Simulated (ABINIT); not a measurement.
## BP (P6_3mc): G0W0 in ABINIT against the exchange cutoff

How does the gap of BP (P6_3mc) converge in the exchange cutoff?

Program: ABINIT 10.8.3. Level of theory: LDA and many-body steps on it, plane waves. Results are calculated unless marked as measured.

## Step 1: The starting structure

It takes space group P6_3mc (No. 186, hexagonal). The conventional cell has a = 3.188 Å, b = 3.188 Å, c = 5.290 Å, α = 90.00°, β = 90.00°, γ = 120.00°. Nearest to B lie 4 P at 1.96 to 1.98 Å. Nearest to P lie 4 B at 1.96 to 1.98 Å. Farther neighbours are not listed.

The cell and positions are those that the Materials Project relaxed with its own functionals (PBE, PBE+U or r2SCAN), kept fixed. This is not the form that BP usually takes at ambient conditions.

## Step 2: Screening, 3×3×2 mesh, 34 bands, screening to 106.1 eV

This step: ABINIT 10.8.3; RPA screening on LDA, plane waves, norm-conserving pseudopotentials.

The RPA dielectric matrix is built and inverted for each q.

run.abi

```
acell 3*1.0 Angstrom
rprim 
  3.188315636131 0.000000000018 0.000000000000
  -1.594157818081 2.761162336164 0.000000000000
  0.000000000000 0.000000000000 5.290073530000
ntypat 2
znucl 5 15
natom 4
typat 1 1 2 2
xred 
  0.666666666667 0.333333333333 0.500407340000
  0.333333333333 0.666666666667 0.000407340000
  0.666666666667 0.333333333333 0.874592660000
  0.333333333333 0.666666666667 0.374592660000
pp_dirpath "pseudos"
pseudos "B.upf, P.upf"
ecut 34
ngkpt 3 3 2
nshiftk 1
shiftk 0 0 0
kptopt 1
chksymbreak 0
istwfk *1
occopt 1
irdwfk 1
optdriver 3
nband 34
ecuteps 3.9
inclvkb 2
awtr 1
symchi 1
indata_prefix "in"
outdata_prefix "out"
tmpdata_prefix "tmp"
```

Launch:

```
$ OMP_NUM_THREADS=1 mpirun -n 4 abinit run.abi > log
```

Log:

```text
.Version 10.8.3 of ABINIT. v10.8.2 released Aug 2026.

 Symmetries : space group P6_3 m c (#186); Bravais hP (primitive hexag.)
[... echo of the input left out ...]
== DATASET  1 ==================================================================
-   mpi_nproc: 4, omp_nthreads: 1 (-1 if OMP is not activated)

--- !DatasetInfo
iteration_state: {dtset: 1, }
dimensions: {natom: 4, nkpt: 6, mband: 34, nsppol: 1, nspinor: 1, nspden: 1, mpw: 2994, }
cutoff_energies: {ecut:  34.0, pawecutdg:  -1.0, }
electrons: {nelect:   1.60000000E+01, charge:   0.00000000E+00, occopt:   1.00000000E+00, tsmear:   1.00000000E-02, }

 SCREENING: Calculation of the susceptibility and dielectric matrices

 Based on a program developped by R.W. Godby, V. Olevano, G. Onida, and L. Reining.
 Incorporated in ABINIT by V. Olevano, G.-M. Rignanese, and M. Torrent.
.Using double precision arithmetic ; gwpc =  8

[... cell and pseudopotentials left out ...]
--------------------------------------------------------------------------------

 ==== K-mesh for the wavefunctions ====
 Number of points in the irreducible wedge :     6
[... list of points left out ...]
 Together with 12 symmetry operations and time-reversal symmetry
 yields    18 points in the full Brillouin Zone.

 ==== Q-mesh for the screening function ====
 Number of points in the irreducible wedge :     6
[... list of points left out ...]
 Together with 12 symmetry operations and time-reversal symmetry
 yields    18 points in the full Brillouin Zone.

 setmesh: FFT mesh size selected  =    20x   20x   36
          total number of points  =        14400

 vcoul_init : cutoff-mode = AUXILIARY_FUNCTION
 q-points for optical limit:   1
     1)      0.000010    0.000020    0.000030

- screening: taking advantage of time-reversal symmetry
- Maximum band index for partially occupied states nbvw = 8
- Remaining bands to be divided among processors   nbcw = 26
- Number of bands treated by each node ~6

 Number of electrons calculated from density =   16.0000; Expected =   16.0000
 average of density, n =  0.050911
 r_s =    1.6738
 omega_plasma =   21.7651 [eV]

 calculating chi0 at frequencies [eV] :
  1    0.000000E+00    0.000000E+00
  2    0.000000E+00    2.176506E+01

--------------------------------------------------------------------------------
  q-point number  1        q = ( 0.000000, 0.000000, 0.000000) [r.l.u.]
--------------------------------------------------------------------------------
[... chi0 elements left out ...]
 For q-point:  0.000010 0.000020 0.000030
  dielectric constant =  12.8906
  dielectric constant without local fields =  14.2754

  Average fulfillment of the sum rule on Im[epsilon] for q-point    1 :     52.56  [%]
[... wings left out ...]
  q-point number  2        q = ( 0.333333, 0.000000, 0.000000) [r.l.u.]
--------------------------------------------------------------------------------
[... chi0 elements left out ...]
  Average fulfillment of the sum rule on Im[epsilon] for q-point    2 :     64.01  [%]

 [... 4 further q-points ...]
```

Wall time 3.2 s (4 MPI ranks of Arm Neoverse V2, shared host); peak memory 0.36 GiB; 12 s of CPU time.

Numbers from this step:

```
ε∞ with local fields, on this mesh, along the program's q direction : 12.89
the same without local fields                                       : 14.28
plasma frequency                                                    : 21.77 eV
plane waves in the screening matrix                                 : 123
```

Local fields lower ε∞ by 10 %. On a Γ-centred mesh this coarse the value itself is usually too large, while a short band sum pulls it down.

## Step 3: 3.4 Ha

This step: G0W0 on LDA, plane waves, norm-conserving pseudopotentials.

Changes to run.abi since step 2:

```diff
@@ -25,8 +25,17 @@
 irdwfk 1
-optdriver 3
+optdriver 4
 nband 34
+gwcalctyp 0
+ecutsigx 3.4
+symsigma 1
+nkptgw 2
+kptgw 
+  0.0000000000 0.0000000000 0.0000000000
+  0.3333333333 0.3333333333 0.0000000000
+bdgw 
+  7 10
+  6 11
 ecuteps 3.9
-inclvkb 2
-awtr 1
-symchi 1
+irdscr 1
+ppmodel 1
 indata_prefix "in"
```

Log:

```text
.Version 10.8.3 of ABINIT. v10.8.2 released Aug 2026.

 Symmetries : space group P6_3 m c (#186); Bravais hP (primitive hexag.)
[... echo of the input left out ...]
== DATASET  1 ==================================================================
-   mpi_nproc: 4, omp_nthreads: 1 (-1 if OMP is not activated)

--- !DatasetInfo
iteration_state: {dtset: 1, }
dimensions: {natom: 4, nkpt: 6, mband: 34, nsppol: 1, nspinor: 1, nspden: 1, mpw: 2994, }
cutoff_energies: {ecut:  34.0, pawecutdg:  -1.0, }
electrons: {nelect:   1.60000000E+01, charge:   0.00000000E+00, occopt:   1.00000000E+00, tsmear:   1.00000000E-02, }

 SIGMA: Calculation of the GW corrections

 Based on a program developped by R.W. Godby, V. Olevano, G. Onida, and L. Reining.
 Incorporated in ABINIT by V. Olevano, G.-M. Rignanese, and M. Torrent.
.Using double precision arithmetic ; gwpc =  8

[... cell and pseudopotentials left out ...]
--------------------------------------------------------------------------------

 ==== K-mesh for the wavefunctions ====
 Number of points in the irreducible wedge :     6
[... list of points left out ...]
 Together with 12 symmetry operations and time-reversal symmetry
 yields    18 points in the full Brillouin Zone.

 ==== Q-mesh for screening function ====
 Number of points in the irreducible wedge :     6
[... list of points left out ...]
 Together with 12 symmetry operations and time-reversal symmetry
 yields    18 points in the full Brillouin Zone.

 vcoul_init : cutoff-mode = AUXILIARY_FUNCTION
 q-points for optical limit:   1
     1)      0.000010    0.000020    0.000030
 setmesh: FFT mesh size selected  =    18x   18x   36
          total number of points  =        11664

 Number of electrons calculated from density =   16.0000; Expected =   16.0000
 average of density, n =  0.050911
 r_s =    1.6738
 omega_plasma =   21.7651 [eV]

 === KS Band Gaps ===
  >>>> For spin  1
   Minimum direct gap =   2.7295 [eV], located at k-point      :   0.0000  0.0000  0.0000
   Fundamental gap    =   0.9250 [eV], Top of valence bands at :   0.0000  0.0000  0.0000
                                       Bottom of conduction at :   0.3333  0.3333  0.0000
 SIGMA fundamental parameters:
 PLASMON POLE MODEL  1
 number of plane-waves for SigmaX                   99
 number of plane-waves for SigmaC and W             99
 number of plane-waves for wavefunctions          2973
 number of bands                                    34
 number of independent spin polarizations            1
 number of spinorial components                      1
 number of k-points in IBZ                           6
 number of q-points in IBZ                           6
 number of symmetry operations                      12
 number of k-points in BZ                           18
 number of q-points in BZ                           18
 number of frequencies for dSigma/dE                 9
 frequency step for dSigma/dE [eV]                0.25
 number of omega for Sigma on real axis              0
 max omega for Sigma on real axis  [eV]           0.00
 zcut for avoiding poles [eV]                     0.10

 EPSILON^-1 parameters (SCR file):
 dimension of the eps^-1 matrix on file            123
 dimension of the eps^-1 matrix used                99
 number of plane-waves for wavefunctions          2973
 number of bands                                    34
 number of q-points in IBZ                           6
 number of frequencies                               2
 number of real frequencies                          1
 number of imag frequencies                          1

 matrix elements of self-energy operator (all in [eV])

 Perturbative Calculation

--- !SelfEnergy_ee
iteration_state: {dtset: 1, }
kpoint     : [   0.000,    0.000,    0.000, ]
spin       : 1
KS_gap     :    2.730
QP_gap     :    3.504
Delta_QP_KS:    0.774
data: !SigmaeeData |
     Band     E0 <VxcDFT>   SigX SigC(E0)      Z dSigC/dE  Sig(E)    E-E0       E
        7   7.603 -13.385 -15.168   2.350   0.801  -0.248 -12.931   0.453   8.056
        8   7.603 -13.385 -15.168   2.350   0.801  -0.248 -12.931   0.453   8.056
        9  10.332 -11.841  -6.680  -3.636   0.805  -0.242 -10.613   1.228  11.560
       10  10.332 -11.841  -6.680  -3.636   0.805  -0.242 -10.613   1.228  11.560

--- !SelfEnergy_ee
iteration_state: {dtset: 1, }
kpoint     : [   0.333,    0.333,    0.000, ]
spin       : 1
KS_gap     :    5.738
QP_gap     :    6.670
Delta_QP_KS:    0.931
data: !SigmaeeData |
     Band     E0 <VxcDFT>   SigX SigC(E0)      Z dSigC/dE  Sig(E)    E-E0       E
        6   2.580 -12.132 -15.261   3.275   0.781  -0.281 -12.018   0.114   2.694
        7   2.580 -12.132 -15.261   3.275   0.781  -0.281 -12.018   0.114   2.694
        8   2.790 -12.129 -15.226   3.219   0.783  -0.276 -12.034   0.096   2.885
        9   8.528 -10.277  -5.627  -3.400   0.821  -0.217  -9.250   1.027   9.555
       10  14.875 -12.471  -5.578  -4.797   0.784  -0.275 -10.826   1.645  16.520
       11  14.875 -12.471  -5.578  -4.797   0.784  -0.275 -10.826   1.645  16.520

== END DATASET(S) ==============================================================
================================================================================

 -outvars: echo values of variables after computation  --------
           etotal      0.0000000000E+00
            nband          34
             nkpt           6
          spgroup         186
 [... the other variables as echoed above ...]

 Calculation completed.
```

Wall time 2.4 s (4 MPI ranks); peak memory 0.08 GiB; 8.8 s of CPU time.

This step gave:

- G0W0 gap on the points computed: 1.499 eV
- starting gap on the mesh: 0.9250 eV
- k of the valence top: 0, 0, 0
- k of the conduction bottom: 0.3333, 0.3333, 0
- Z at the valence top: 0.801
- Z at the conduction bottom: 0.821
- least direct G0W0 gap on the computed points: 3.504 eV

## Step 4: 6.8 Ha

Changes to run.abi since step 3:

```diff
@@ -28,3 +28,3 @@
 gwcalctyp 0
-ecutsigx 3.4
+ecutsigx 6.8
 symsigma 1
```

Log:

```text
.Version 10.8.3 of ABINIT. v10.8.2 released Aug 2026.

 Symmetries : space group P6_3 m c (#186); Bravais hP (primitive hexag.)
[... echo of the input left out ...]
== DATASET  1 ==================================================================
-   mpi_nproc: 4, omp_nthreads: 1 (-1 if OMP is not activated)

--- !DatasetInfo
iteration_state: {dtset: 1, }
dimensions: {natom: 4, nkpt: 6, mband: 34, nsppol: 1, nspinor: 1, nspden: 1, mpw: 2994, }
cutoff_energies: {ecut:  34.0, pawecutdg:  -1.0, }
electrons: {nelect:   1.60000000E+01, charge:   0.00000000E+00, occopt:   1.00000000E+00, tsmear:   1.00000000E-02, }

 SIGMA: Calculation of the GW corrections

 Based on a program developped by R.W. Godby, V. Olevano, G. Onida, and L. Reining.
 Incorporated in ABINIT by V. Olevano, G.-M. Rignanese, and M. Torrent.
.Using double precision arithmetic ; gwpc =  8

[... cell and pseudopotentials left out ...]
--------------------------------------------------------------------------------

 ==== K-mesh for the wavefunctions ====
 Number of points in the irreducible wedge :     6
[... list of points left out ...]
 Together with 12 symmetry operations and time-reversal symmetry
 yields    18 points in the full Brillouin Zone.

 ==== Q-mesh for screening function ====
 Number of points in the irreducible wedge :     6
[... list of points left out ...]
 Together with 12 symmetry operations and time-reversal symmetry
 yields    18 points in the full Brillouin Zone.

 vcoul_init : cutoff-mode = AUXILIARY_FUNCTION
 q-points for optical limit:   1
     1)      0.000010    0.000020    0.000030
 setmesh: FFT mesh size selected  =    20x   20x   40
          total number of points  =        16000

 Number of electrons calculated from density =   16.0000; Expected =   16.0000
[...]
number of omega for Sigma on real axis              0
 max omega for Sigma on real axis  [eV]           0.00
 zcut for avoiding poles [eV]                     0.10

 EPSILON^-1 parameters (SCR file):
 dimension of the eps^-1 matrix on file            123
 dimension of the eps^-1 matrix used               123
 number of plane-waves for wavefunctions          2973
 number of bands                                    34
 number of q-points in IBZ                           6
 number of frequencies                               2
 number of real frequencies                          1
 number of imag frequencies                          1

 matrix elements of self-energy operator (all in [eV])

 Perturbative Calculation

--- !SelfEnergy_ee
iteration_state: {dtset: 1, }
kpoint     : [   0.000,    0.000,    0.000, ]
spin       : 1
KS_gap     :    2.730
QP_gap     :    3.557
Delta_QP_KS:    0.827
data: !SigmaeeData |
     Band     E0 <VxcDFT>   SigX SigC(E0)      Z dSigC/dE  Sig(E)    E-E0       E
        7   7.603 -13.385 -15.329   2.332   0.801  -0.249 -13.074   0.310   7.913
        8   7.603 -13.385 -15.329   2.332   0.801  -0.249 -13.074   0.310   7.913
        9  10.332 -11.841  -6.787  -3.640   0.805  -0.242 -10.703   1.138  11.470
[...]
--- !SelfEnergy_ee
iteration_state: {dtset: 1, }
kpoint     : [   0.333,    0.333,    0.000, ]
spin       : 1
KS_gap     :    5.738
QP_gap     :    6.694
Delta_QP_KS:    0.955
data: !SigmaeeData |
     Band     E0 <VxcDFT>   SigX SigC(E0)      Z dSigC/dE  Sig(E)    E-E0       E
[...]
10  14.875 -12.471  -5.797  -4.802   0.784  -0.276 -11.004   1.467  16.342
       11  14.875 -12.471  -5.797  -4.802   0.784  -0.276 -11.004   1.467  16.342

== END DATASET(S) ==============================================================
================================================================================

 -outvars: echo values of variables after computation  --------
           etotal      0.0000000000E+00
            nband          34
             nkpt           6
          spgroup         186
 [... the other variables as echoed above ...]

 Calculation completed.
```

Elapsed: 2.5 s, on 4 MPI ranks; peak memory 0.08 GiB.

This step gave:

```
G0W0 gap on the points computed              : 1.590 eV
starting gap on the mesh                     : 0.9250 eV
k of the valence top                         : 0, 0, 0
k of the conduction bottom                   : 0.3333, 0.3333, 0
Z at the valence top                         : 0.801
Z at the conduction bottom                   : 0.821
least direct G0W0 gap on the computed points : 3.557 eV
```

(Continued in part 2 of 2.)

[Paths, hosts, dates, memory and timing lines, banners, echoed tables and standing remarks are left out of the program output.]

[Logs are printed without paths, hosts, clocks, repeated set-up lines and the standing remarks that a program may print on its own settings, such as how far it seeks lower states.]

[Runs of the session that timed out or met a known fault of the program may be left out.]

[Hosts, paths, dates, database ids (printed as entryN), source tags and the programs' standing remarks are cut or masked in the printed files.]

[G0W0 gaps are taken among the corrected bands and points alone; a level outside them can change the order at an edge.]

[Where the unnamed code stands beside ABINIT at settings called matched, ABINIT's density can come from a denser mesh and the files from another edition; pairs whose starting gaps differed by over 0.03 eV were left out, so agreement reads better than it is.]
